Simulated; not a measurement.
## AlAs (F-43m): free strain along [100] against strain, fitted and tested on a withheld row

System: AlAs (F-43m), 1 Al and 1 As in the cell. From the study “AlAs (F-43m) under uniaxial strain along [001]”.

Method: DFT LDA, scalar-relativistic, plane waves, PAW; PAW set soft_1. Settings shared by all rows: cutoff 420 eV. The PAW files were made for PBE; the program adapts parts of them to the functional of the run, but their partial waves stay those of PBE, an approximation that was not tested in this session. Only the zone centre was solved, so an instability at another wavevector cannot show here.

Stress is positive in compression; energies are extrapolated to zero smearing, and E0 is that at rest; the edges not held and the atoms are relaxed in each cell.

Results; the value marked ? is withheld:

```csv
strain (%),free strain along [100] (%)
-4,1.420
-3,?
-2,0.692
-1,0.342
0,0.000
1,-0.329
2,-0.650
3,-0.961
4,-1.261
```

Q: What free strain along [100] should the row at strain = -3 % hold? Fit a suitable law to the other rows.

**Law.** A free edge answers a strain in proportion at first, so a cubic holds the ratio and its change. In symbols, y = c0 + c1 x + c2 x² + c3 x³, both in %, with free strain along [100] in %.

**Fit.** Least squares on 8 rows gives c0 = 0.0011481, c1 = -0.33563, c2 = 0.0048995 and c3 = 3.1233e-5.

```csv
strain (%),computed,fit,computed − fit
-4,1.420,1.4201,-0.0001
-2,0.692,0.6918,0.0002
-1,0.342,0.3416,0.0004
0,0.000,0.0011,-0.0011
1,-0.329,-0.3296,0.0006
2,-0.650,-0.6503,0.0003
3,-0.961,-0.9608,-0.0002
4,-1.261,-1.2610,0.0000
```

At zero strain the ratio is −c1 = 0.336, the Poisson ratio for this pair of directions.

**Prediction.** At strain = -3 % the law predicts 1.0513 %. The computed value is 1.052 %, within one unit of its last digit of the prediction. The row lies between fitted rows, so this is an interpolation. The miss is of the size of the rounding of the printed values.

Measured cost of this study's runs, whether or not they are used above (LDA, AlAs, 2 atoms, cutoff 420 eV), all on 4 threads of Arm Neoverse V2, shared host:

| run | k-mesh | runs | wall time |
| --- | --- | --- | --- |
| cell relaxation | 8×8×8 | 1 | 2 s |
| cell relaxation | 12×12×12 | 9 | 2.5 to 9.4 s each |
| DFPT phonons | 12×12×12 | 9 | 29 s to 1.8 min each |

[Logs are printed without paths, hosts, clocks, repeated set-up lines and the standing remarks that a program may print on its own settings, such as how far it seeks lower states.]

[Hosts, paths, dates, database ids (printed as entryN), source tags and the programs' standing remarks are cut or masked in the printed files.]
